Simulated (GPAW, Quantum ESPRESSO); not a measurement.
# SnP (Fm-3m): the Sn K absorption edge

Aim: the Sn K edge of SnP (Fm-3m) by two routes, a Lanczos recursion (XSpectra) and a sum over empty bands (GPAW), to see which features are robust.

Program: Quantum ESPRESSO 7.5. Level of theory: core-hole supercells, plane-wave PAW LDA (first program; GPAW 26.7.0 follows as the second). Results are calculated unless marked as measured.

### Step 1. Set-up

Symmetry: Fm-3m, No. 225, cubic system. The conventional cell has a = 5.559 Å, b = 5.559 Å, c = 5.559 Å, α = 90.00°, β = 90.00°, γ = 90.00°. Nearest to Sn lie 6 P at 2.78 Å. P has 6 Sn at 2.78 Å nearest. Farther neighbours are not listed.

Structure file:

```cif
data_structure
_symmetry_space_group_name_H-M 'Fm-3m'
_symmetry_Int_Tables_number 225
_cell_length_a 5.5587
_cell_length_b 5.5587
_cell_length_c 5.5587
_cell_angle_alpha 90.000
_cell_angle_beta 90.000
_cell_angle_gamma 90.000
_cell_volume 171.76
loop_
_atom_site_label
_atom_site_type_symbol
_atom_site_symmetry_multiplicity
_atom_site_Wyckoff_symbol
_atom_site_fract_x
_atom_site_fract_y
_atom_site_fract_z
_atom_site_occupancy
Sn1 Sn 4 b 0.50000 0.00000 0.00000 1
P1 P 4 a 0.00000 0.00000 0.00000 1
```

### Step 2. The field without a hole (Quantum ESPRESSO)

The ground state comes first: it tells whether the system has a gap, which decides how the excited electron is treated.

The PAW data sets are made with ld1.x, with reconstruction data.

File scf.in:

```
&control
   calculation='scf', prefix='x', pseudo_dir='../pp', outdir='tmp', tprnfor=.true.
/
&system
   ibrav=0, nat=2, ntyp=2, nbnd=14
   ecutwfc=47, ecutrho=280
   occupations='smearing', smearing='mv', degauss=0.015
/
&electrons
   conv_thr=2.0e-08, electron_maxstep=120
   mixing_beta=0.5
/
ATOMIC_SPECIES
Sn3 1.0 Sn.lda-dn-kjpaw.UPF
P 1.0 P.lda-nl-kjpaw.UPF
CELL_PARAMETERS angstrom
  0.00000000 2.77933635 2.77933635
  2.77933635 0.00000000 2.77933635
  2.77933635 2.77933635 0.00000000
ATOMIC_POSITIONS crystal
Sn3  0.50000000 0.50000000 0.50000000
P    0.00000000 0.00000000 0.00000000
K_POINTS automatic
8 8 8 0 0 0
```

Started as:

```
> OMP_NUM_THREADS=1 mpirun --oversubscribe --bind-to none -np 4 pw.x -nk 4 -in scf.in > scf.out
```

Output:

```text
     [... banner and references ...]
using ibrav=0 with symmetry is DISCOURAGED, use correct ibrav instead

     G-vector sticks info
     --------------------

     Using Slab Decomposition

     bravais-lattice index     =            0
     lattice parameter (alat)  =       7.4277  a.u.
     unit-cell volume          =     289.7677 (a.u.)^3
     number of atoms/cell      =            2
     number of atomic types    =            2
     number of electrons       =        19.00
     number of Kohn-Sham states=           14
     kinetic-energy cutoff     =      47.0000  Ry
     charge density cutoff     =     280.0000  Ry
     scf convergence threshold =      2.0E-08
     mixing beta               =       0.5000
     number of iterations used =            8  plain     mixing
     Exchange-correlation= SLA  PZ   NOGX NOGC
                           (   1   1   0   0   0   0   0)

     celldm(1)=   7.427711  celldm(2)=   0.000000  celldm(3)=   0.000000
     celldm(4)=   0.000000  celldm(5)=   0.000000  celldm(6)=   0.000000

     crystal axes: (cart. coord. in units of alat)
               a(1) = (   0.000000   0.707107   0.707107 )
               a(2) = (   0.707107   0.000000   0.707107 )
               a(3) = (   0.707107   0.707107   0.000000 )

     reciprocal axes: (cart. coord. in units 2 pi/alat)
               b(1) = ( -0.707107  0.707107  0.707107 )
               b(2) = (  0.707107 -0.707107  0.707107 )
               b(3) = (  0.707107  0.707107 -0.707107 )

     PseudoPot. #1 for Sn:     Pseudo is Projector augmented-wave + core cor, Zval = 14.0

     ../pp/P.lda-nl-kjpaw.UPF
     Pseudo is Projector augmented-wave + core cor, Zval =  5.0
     Shape of augmentation charge: PSQ
     Using radial grid of 1147 points,  4 beta functions with:
                l(1) =   0
                l(2) =   0
                l(3) =   1
                l(4) =   1
     Q(r) pseudized with 0 coefficients

     atomic species   valence    mass     pseudopotential
     Sn3              14.00     1.00000     Sn( 1.00)
     P                 5.00     1.00000     P ( 1.00)

     48 Sym. Ops., with inversion, found

   Cartesian axes

     site n.     atom                  positions (alat units)
         1        Sn3    tau(   1) = (   0.7071068   0.7071068   0.7071068  )
         2        P      tau(   2) = (   0.0000000   0.0000000   0.0000000  )

     number of k points=    29  Marzari-Vanderbilt smearing, width (Ry)=  0.0150
                       cart. coord. in units 2pi/alat
        k(    1) = (   0.0000000   0.0000000   0.0000000), wk =   0.0039062
        k(    2) = (   0.0883883   0.0883883  -0.0883883), wk =   0.0312500
        k(    3) = (   0.1767767   0.1767767  -0.1767767), wk =   0.0312500
        k(    4) = (   0.2651650   0.2651650  -0.2651650), wk =   0.0312500
        k(    5) = (  -0.3535534  -0.3535534   0.3535534), wk =   0.0156250
[...]
k(   27) = (   0.0000000  -0.3535534   0.5303301), wk =   0.0937500
        k(   28) = (  -0.7071068   0.1767767  -0.0000000), wk =   0.0468750
        k(   29) = (  -0.7071068   0.3535534   0.0000000), wk =   0.0234375

     Dense  grid:    22995 G-vectors     FFT dimensions: (  40,  40,  40)

     Smooth grid:    12627 G-vectors     FFT dimensions: (  36,  36,  36)

     Initial potential from superposition of free atoms

     starting charge      18.9988, renormalised to      19.0000
     Starting wfcs are   13 randomized atomic wfcs +    1 random wfcs
     Checking if some PAW data can be deallocated...

     per-process dynamical memory:    27.0 Mb

     Self-consistent Calculation

     iteration #  1     ecut=    47.00 Ry     beta= 0.50
     Davidson diagonalization with overlap
     ethr =  1.00E-02,  avg # of iterations =  4.1

     Threshold (ethr) on eigenvalues was too large:
     Diagonalizing with lowered threshold

     Davidson diagonalization with overlap
[...]
ethr =  2.08E-09,  avg # of iterations =  3.2

     total energy              =    -484.61400864 Ry
     estimated scf accuracy    <       0.00000003 Ry

     iteration #  7     ecut=    47.00 Ry     beta= 0.50
     Davidson diagonalization with overlap
     ethr =  1.33E-10,  avg # of iterations =  2.3

     End of self-consistent calculation

          k = 0.0000 0.0000 0.0000 (  1591 PWs)   bands (ev):

   -11.4014 -11.4014 -11.3930 -11.3930 -11.3930  -3.1204   8.1168   8.7893
     8.7893   8.7893  15.8419  15.9280  15.9280  15.9280

          k = 0.0884 0.0884-0.0884 (  1555 PWs)   bands (ev):

   -11.4033 -11.4033 -11.3923 -11.3889 -11.3889  -2.9153   6.4121   8.8080
     8.8080  10.0971  14.6272  14.6272  14.6394  16.3341

          k = 0.1768 0.1768-0.1768 (  1573 PWs)   bands (ev):

   -11.4095 -11.4095 -11.3906 -11.3771 -11.3771  -2.3113   4.3270   8.8993
     8.8993  10.9354  13.0394  13.0394  13.5791  16.8421

          k = 0.2652 0.2652-0.2652 (  1585 PWs)   bands (ev):

   -11.4161 -11.4161 -11.3892 -11.3649 -11.3649  -1.3754   2.4165   9.0938
     9.0938  11.1004  11.8469  11.8469  12.9244  18.3574

          k =-0.3536-0.3536 0.3536 (  1568 PWs)   bands (ev):

   -11.4188 -11.4188 -11.3887 -11.3598 -11.3598  -0.6332   1.3360   9.2353
     9.2353  11.0888  11.3596  11.3596  12.7006  19.9037

          k = 0.1768 0.0000 0.0000 (  1555 PWs)   bands (ev):

[...]
k = 0.2652 0.0884-0.0884 (  1565 PWs)   bands (ev):

[...]
k = 0.3536 0.1768-0.1768 (  1575 PWs)   bands (ev):

[...]
k =-0.2652-0.4419 0.4419 (  1567 PWs)   bands (ev):

[...]
k =-0.1768-0.3536 0.3536 (  1574 PWs)   bands (ev):

[...]
k =-0.0884-0.2652 0.2652 (  1573 PWs)   bands (ev):

[...]
k = 0.0000-0.1768 0.1768 (  1564 PWs)   bands (ev):

[...]
k = 0.3536 0.0000 0.0000 (  1587 PWs)   bands (ev):

[...]
k = 0.4419 0.0884-0.0884 (  1576 PWs)   bands (ev):

[...]
k =-0.1768-0.5303 0.5303 (  1586 PWs)   bands (ev):

[...]
k = 0.0000-0.3536 0.3536 (  1564 PWs)   bands (ev):

[...]
k = 0.5303-0.0000 0.0000 (  1588 PWs)   bands (ev):

[...]
k = 0.0000-0.5303 0.5303 (  1580 PWs)   bands (ev):

[...]
k =-0.7071 0.0000 0.0000 (  1588 PWs)   bands (ev):

[...]
k = 0.3536 0.1768 0.0000 (  1576 PWs)   bands (ev):

[...]
k =-0.1768-0.3536 0.5303 (  1570 PWs)   bands (ev):

[...]
k =-0.1768-0.5303 0.7071 (  1577 PWs)   bands (ev):

[...]
k =-0.0884-0.4419 0.6187 (  1581 PWs)   bands (ev):

[...]
k = 0.0000-0.3536 0.5303 (  1576 PWs)   bands (ev):

   -11.4346 -11.4022 -11.3794 -11.3755 -11.3544  -0.1111   2.4726   5.2512
     6.5878  10.5914  12.1904  15.6229  15.7833  18.3079

          k =-0.7071 0.1768-0.0000 (  1588 PWs)   bands (ev):

   -11.4526 -11.4026 -11.3882 -11.3567 -11.3469   0.1309   3.5526   4.2224
     6.0016   8.4099  13.5870  15.2352  17.8645  18.0725

          k =-0.7071 0.3536 0.0000 (  1604 PWs)   bands (ev):

   -11.4415 -11.3973 -11.3800 -11.3800 -11.3469   0.3056   2.8504   4.9848
     4.9848  10.8357  12.4108  15.7454  15.7454  19.1560

     the Fermi energy is     9.9870 ev

!    total energy              =    -484.61400865 Ry
     total all-electron energy =    -13026.070048 Ry
     estimated scf accuracy    <          2.4E-09 Ry
     smearing contrib. (-TS)   =      -0.00003689 Ry
     internal energy E=F+TS    =    -484.61397176 Ry

     The total energy is F=E-TS. E is the sum of the following terms:
     one-electron contribution =     -50.90068174 Ry
     hartree contribution      =      39.76365479 Ry
     xc contribution           =     -51.74540045 Ry
     ewald contribution        =    -110.98402199 Ry
     one-center paw contrib.   =    -310.74752238 Ry

     convergence has been achieved in   7 iterations

     Forces acting on atoms (cartesian axes, Ry/au):

     atom    1 type  1   force =    -0.00000000    0.00000000    0.00000000
     atom    2 type  2   force =     0.00000000    0.00000000   -0.00000000

     Total force =     0.000000     Total SCF correction =     0.000000

     XML data file, charge density, pseudopotentials, collected wavefunctions

=------------------------------------------------------------------------------=
   JOB DONE.
=------------------------------------------------------------------------------=
```

Elapsed: 3.8 s, on 4 MPI ranks of Arm Neoverse V2, shared host; peak memory 0.07 GiB; 15 s of CPU time.

Absorbing atoms carry a label of their own (element plus a letter or digit), as the spectrum program needs them as separate species.

The mesh shows no gap, so the system is treated as a metal and the core electron is put at the Fermi level (neutral cell).

### Step 3. Spectrum without a core hole, Sn atom 1 (Quantum ESPRESSO)

Without a hole the spectrum is the empty density of states of the right symmetry on the absorber, weighted by matrix elements. It needs only the small cell and serves as the baseline.

The absorber has 6 P at 2.78 Å (octahedral, site symmetry m-3m).

File xspectra.in:

```
&input_xspectra
   calculation='xanes_dipole', edge='K'
   prefix='x', outdir='tmp', xiabs=1, xe0=9.987
   xonly_plot=.false., x_save_file='xanes.sav'
   xniter=3000, xcheck_conv=20, xerror=0.005
   xcoordcrys=.false., xepsilon(1)=1, xepsilon(2)=0, xepsilon(3)=0
/
&plot
   xnepoint=501, xemin=-10, xemax=70, terminator=.true., cut_occ_states=.true.
   xgamma=0.4
/
&pseudos
   filecore='../Sn.wfc'
/
&cut_occ
   cut_desmooth=0.1, cut_stepl=0.05, cut_stepu=0.05, cut_ierror=1e-5
/
7 7 7 0 0 0
```

Started as:

```
> OMP_NUM_THREADS=1 mpirun --oversubscribe --bind-to none -np 4 xspectra.x -nk 4 -in xspectra.in > xspectra.out
```

Output:

```text
     [... banner and references ...]
Reading input_file

     calculation: xanes_dipole

     xepsilon  [cartesian coordinates]:   1.000000   0.000000   0.000000

     xonly_plot: FALSE
        => complete calculation: Lanczos + spectrum plot

     filecore (core-wavefunction file): ../Sn.wfc

     main plot parameters:
        cut_occ_states: TRUE
        gamma_mode:  constant
        -> using xgamma [eV]:  0.40
        xemin [eV]: -10.00
        xemax [eV]:  70.00
        xnepoint:  501
        xe0 [eV]:   9.987000 (energy zero read in input file)

[...]
x_save_file name:
     ->  xanes.sav
     x_save_file version:  2

     ... End STEP 1 ...

     ... Begin STEP 2 ...

     The spectrum is calculated using the following parameters:
        xe0 [eV]:    9.9870
        the occupied states are elimintate from the spectrum
        xemin [eV]: -10.00
        xemax [eV]:  70.00
        xnepoint:  501
        constant broadening parameter [eV]:    0.400
        Core level energy [eV]: -0.2920E+05
         (from electron binding energy of neutral atoms in X-ray data booklet)

     Cross-section successfully written in xanes.dat

     ... End STEP 2 ...

                                END JOB XSpectra
```

Elapsed: 27 s, on 4 MPI ranks; peak memory 0.07 GiB.

The core hole lives too briefly for so narrow a line (tabulated full width 8.5 eV). The run keeps xgamma small, and the tables are broadened afterwards: Lorentzian half width 4.25 eV (not a setting of the program: the run's 0.4 eV curve was folded afterwards with a further Lorentzian).

The Sn K spectrum, Sn atom 1, no core hole (energy from the energy zero of the input (xe0, at the border of filled and empty states); intensity scaled to a mean of 1 over the first 20 eV; folded afterwards to Lorentzian half width 4.25 eV; the points at xe0, where the cut of filled states can leave a spike, are interpolated):

```tsv
E (eV)	intensity
-2.0	0.43
-1.5	0.47
-1.0	0.52
-0.5	0.57
0.0	0.62
0.5	0.68
1.0	0.73
1.5	0.79
2.0	0.84
2.5	0.89
3.0	0.93
3.5	0.97
4.0	1.00
4.5	1.03
5.0	1.05
5.5	1.07
6.0	1.08
6.5	1.09
7.0	1.10
7.5	1.10
8.0	1.09
8.5	1.09
9.0	1.08
9.5	1.07
10.0	1.06
10.5	1.05
11.0	1.04
11.5	1.03
12.0	1.03
12.5	1.02
13.0	1.02
13.5	1.01
14.0	1.01
14.5	1.01
15.0	1.02
15.5	1.02
16.0	1.02
16.5	1.03
17.0	1.03
17.5	1.03
18.0	1.03
18.5	1.03
19.0	1.02
19.5	1.01
20.0	1.00
20.5	0.99
21.0	0.98
21.5	0.97
22.0	0.96
22.5	0.95
23.0	0.94
23.5	0.94
24.0	0.94
24.5	0.95
25.0	0.95
25.5	0.96
26.0	0.97
26.5	0.99
27.0	1.00
27.5	1.01
28.0	1.02
28.5	1.03
29.0	1.04
29.5	1.04
30.0	1.05
30.5	1.05
31.0	1.05
31.5	1.06
32.0	1.06
```

Main maxima below 30 eV (height): 7.3 eV (1.10) and 17.5 eV (1.03). A K edge sees empty p states on the absorber.

### Step 4. Reference energy of the supercell (Quantum ESPRESSO)

The photon energy needs a difference of total energies, so the cell and mesh of the coming hole run are first run without a hole.

File scf.in:

```
&control
   calculation='scf', prefix='x', pseudo_dir='../pp', outdir='tmp', tprnfor=.true.
/
&system
   ibrav=0, nat=8, ntyp=2, nbnd=47
   ecutwfc=47, ecutrho=280
   occupations='smearing', smearing='mv', degauss=0.015
/
&electrons
   conv_thr=8.0e-08, electron_maxstep=120
   mixing_beta=0.5
/
ATOMIC_SPECIES
Sn 1.0 Sn.lda-dn-kjpaw.UPF
P 1.0 P.lda-nl-kjpaw.UPF
CELL_PARAMETERS angstrom
  0.00000000 0.00000000 5.55867269
  5.55867269 0.00000000 0.00000000
  0.00000000 5.55867269 0.00000000
ATOMIC_POSITIONS crystal
Sn   0.50000000 0.50000000 0.50000000
Sn   0.50000000 0.00000000 0.00000000
Sn   0.00000000 0.00000000 0.50000000
Sn   0.00000000 0.50000000 0.00000000
P    0.00000000 0.00000000 0.00000000
P    0.00000000 0.50000000 0.50000000
P    0.50000000 0.50000000 0.00000000
P    0.50000000 0.00000000 0.50000000
K_POINTS automatic
5 5 5 0 0 0
```

Started as:

```
> OMP_NUM_THREADS=1 mpirun --oversubscribe --bind-to none -np 4 pw.x -nk 4 -in scf.in > scf.out
```

Output:

```text
     [... banner and references ...]
[banner, memory and clock lines left out]
Found identity + (  0.0000  0.5000  0.5000) symmetry
     This is a supercell, fractional translations are disabled
     using ibrav=0 with symmetry is DISCOURAGED, use correct ibrav instead

     G-vector sticks info

     bravais-lattice index     =            0
     lattice parameter (alat)  =      10.5044  a.u.
     unit-cell volume          =    1159.0706 (a.u.)^3
[...]
atom    1 type  1   force =     0.00000000    0.00000000    0.00000000
     atom    2 type  1   force =     0.00000000    0.00000000    0.00000000
     atom    3 type  1   force =     0.00000000    0.00000000    0.00000000
[...]
atom    7 type  2   force =     0.00000000    0.00000000    0.00000000
     atom    8 type  2   force =     0.00000000    0.00000000    0.00000000

     Total force =     0.000000     Total SCF correction =     0.000000

     XML data file, charge density, pseudopotentials, collected wavefunctions
[key lines of the parts left out:]
!    total energy              =   -1938.45668004 Ry
the Fermi energy is    10.0571 ev
convergence has been achieved in   9 iterations
```

The job ended after 18 s (4 MPI ranks; peak memory 0.2 GiB; 73 s of CPU time).

Reference energy: -708914.855 eV with the cores included.

### Step 5. The atom with a core hole (Quantum ESPRESSO)

The frozen core must hold the hole, so the absorber gets a data set of its own.

File Sn.lda-dn-kjpaw-1sch.ld1.in:

```
&input
   title='Sn', zed=50., rel=1, iswitch=3, dft='PZ',
   config='1s1 2s2 2p6 3s2 3p6 3d10 4s2 4p6 5s2 5p3 4d10'
/
&inputp
   file_pseudopw='Sn.lda-dn-kjpaw-1sch.UPF', author='',
   lpaw=.true.,
   pseudotype=3,
   lloc=-1,
   rcloc=1.9,
   which_augfun='PSQ',
   rmatch_augfun_nc=.true.,
   nlcc=.true.,
   new_core_ps=.true.,
   rcore=1.2,
   tm=.true.,
   zval=15,
   lgipaw_reconstruction=.true., use_paw_as_gipaw=.true.
/
6
5S  1  0  2.00  0.00  1.80  2.00  0.0
5S  1  0  0.00  3.00  1.80  2.00  0.0
5P  2  1  3.00  0.00  2.00  2.30  0.0
5P  2  1  0.00  6.00  2.00  2.30  0.0
4D  3  2  10.00  0.00  1.30  1.60  0.0
4D  3  2  0.00  4.50  1.30  1.60  0.0
```

Started as:

```
> ld1.x < Sn.lda-dn-kjpaw-1sch.ld1.in > Sn.lda-dn-kjpaw-1sch.ld1.out
```

Output:

```text
     [... banner and references ...]
PAW data will be used for GIPAW calculation
     --------------------------- All-electron run ----------------------------

     Sn
     scalar relativistic calculation

     atomic number is 50.00
     dft =PZ   lsd =0 sic =0 latt =0  beta=0.20 tr2=1.0E-14
     Exchange-correlation= PZ
                           (   1   1   0   0   0   0   0)
     mesh =1243 r(mesh) = 100.78374 a.u. xmin = -7.00 dx = 0.01250
     1 Ry =  13.60569312 eV, c = 137.03599908

     n l     nl                  e(Ry)          e(Ha)          e(eV)
     1 0     1S 1( 1.00)     -2178.3538     -1089.1769    -29638.0132
     2 0     2S 1( 2.00)      -334.3177      -167.1588     -4548.6235
     2 1     2P 1( 6.00)      -303.5703      -151.7852     -4130.2848
[...]
3 2     3D 1(10.00)       -38.0308       -19.0154      -517.4355
[...]
4 2     4D 1(10.00)        -2.4850        -1.2425       -33.8096

     final scf error:  5.0E-15 reached in  44 iterations

     Etot =  -10190.892875 Ry,   -5095.446438 Ha, -138654.161107 eV

     Ekin =   10562.472968 Ry,    5281.236484 Ha,  143709.765818 eV
     Encl =  -25145.689150 Ry,  -12572.844575 Ha, -342124.529940 eV
     Eh   =    4680.620857 Ry,    2340.310429 Ha,   63683.091009 eV
     Exc  =    -288.297550 Ry,    -144.148775 Ha,   -3922.487994 eV

     normalization and overlap integrals

     s(1S/1S) =  1.000000  <r> =   0.0289  <r2> =    0.0011  r(max) =   0.0188
     s(1S/2S) = -0.013463
     s(1S/3S) = -0.005650
     s(1S/4S) = -0.002550
[...]
s(2S/2S) =  1.000000  <r> =   0.1238  <r2> =    0.0181  r(max) =   0.1054
[...]
s(2P/2P) =  1.000000  <r> =   0.1074  <r2> =    0.0141  r(max) =   0.0832
[...]
Encl =  -25145.689150 Ry,  -12572.844575 Ha, -342124.529940 eV
     Eh   =    4680.620857 Ry,    2340.310429 Ha,   63683.091009 eV
     Exc  =    -288.297550 Ry,    -144.148775 Ha,   -3922.487994 eV

     normalization and overlap integrals

[...]
s(3S/5S) = -0.000336
[...]
s(3P/5P) = -0.000227
     s(3D/3D) =  1.000000  <r> =   0.3054  <r2> =    0.1106  r(max) =   0.2436
     s(3D/4D) = -0.000575
     s(4S/4S) =  1.000000  <r> =   0.7959  <r2> =    0.7170  r(max) =   0.7229
     s(4S/5S) = -0.000211
     s(4P/4P) =  1.000000  <r> =   0.8533  <r2> =    0.8320  r(max) =   0.7599
     s(4P/5P) = -0.000141
     s(5S/5S) =  1.000000  <r> =   2.2326  <r2> =    5.6810  r(max) =   1.8926
     s(5P/5P) =  1.000000  <r> =   2.9023  <r2> =    9.8115  r(max) =   2.3408
     s(4D/4D) =  1.000000  <r> =   1.0300  <r2> =    1.2551  r(max) =   0.8504

     ------------------------ End of All-electron run ------------------------

     ---------------------- Testing the pseudopotential ----------------------

     Sn
     scalar relativistic calculation

     atomic number is 50.00   valence charge is 15.00
     dft = SLA  PZ   NOGX NOGC   lsd =0 sic =0 latt =0  beta=0.20 tr2=1.0E-14
     mesh =1243 r(mesh) = 100.78374 xmin = -7.00 dx = 0.01250

     n l     nl             e AE (Ry)        e PS (Ry)    De AE-PS (Ry)
     1 0     5S   1( 2.00)       -0.94713       -0.94713        0.00000
     2 1     5P   1( 3.00)       -0.36885       -0.36886        0.00000
     3 2     4D   1(10.00)       -2.48496       -2.48496        0.00000

     eps = 5.3E-15  iter =  3

     Etot =  -10190.892875 Ry,   -5095.446438 Ha, -138654.161107 eV
     Etotps =  -423.811402 Ry,    -211.905701 Ha,   -5766.247881 eV

     Ekin =     296.539723 Ry,     148.269862 Ha,    4034.628475 eV
     Encl =    -572.611841 Ry,    -286.305921 Ha,   -7790.780992 eV
     Ehrt =     140.558260 Ry,      70.279130 Ha,    1912.392556 eV
     Ecxc =    -288.297545 Ry,    -144.148772 Ha,   -3922.487920 eV
     (Ecc =     -23.285519 Ry,     -11.642759 Ha,    -316.815620 eV)

     ---------------------- End of pseudopotential test ----------------------
```

It took 0.85 s on 1 MPI rank; peak memory 0.13 GiB.

Removing the core electron and adding it to the valence shell costs the free atom 29290.9 eV.

[end of part 1 of 4]

[Banner, clock and machine lines of the logs are left out without a mark of their own.]

[Logs are printed without paths, hosts, clocks, repeated set-up lines and the standing remarks that a program may print on its own settings, such as how far it seeks lower states.]

[Hosts, paths, dates, database ids (printed as entryN), source tags and the programs' standing remarks are cut or masked in the printed files.]

[Lists of maxima count a maximum above −3 eV only where it reaches 4 % of the highest in the window and stands out from its surroundings by 2 % of it (1.5 % where it reaches 55 %); shoulders and weaker maxima are passed over, and of the rest the first, up to two pre-edge ones and the few strongest are named.]
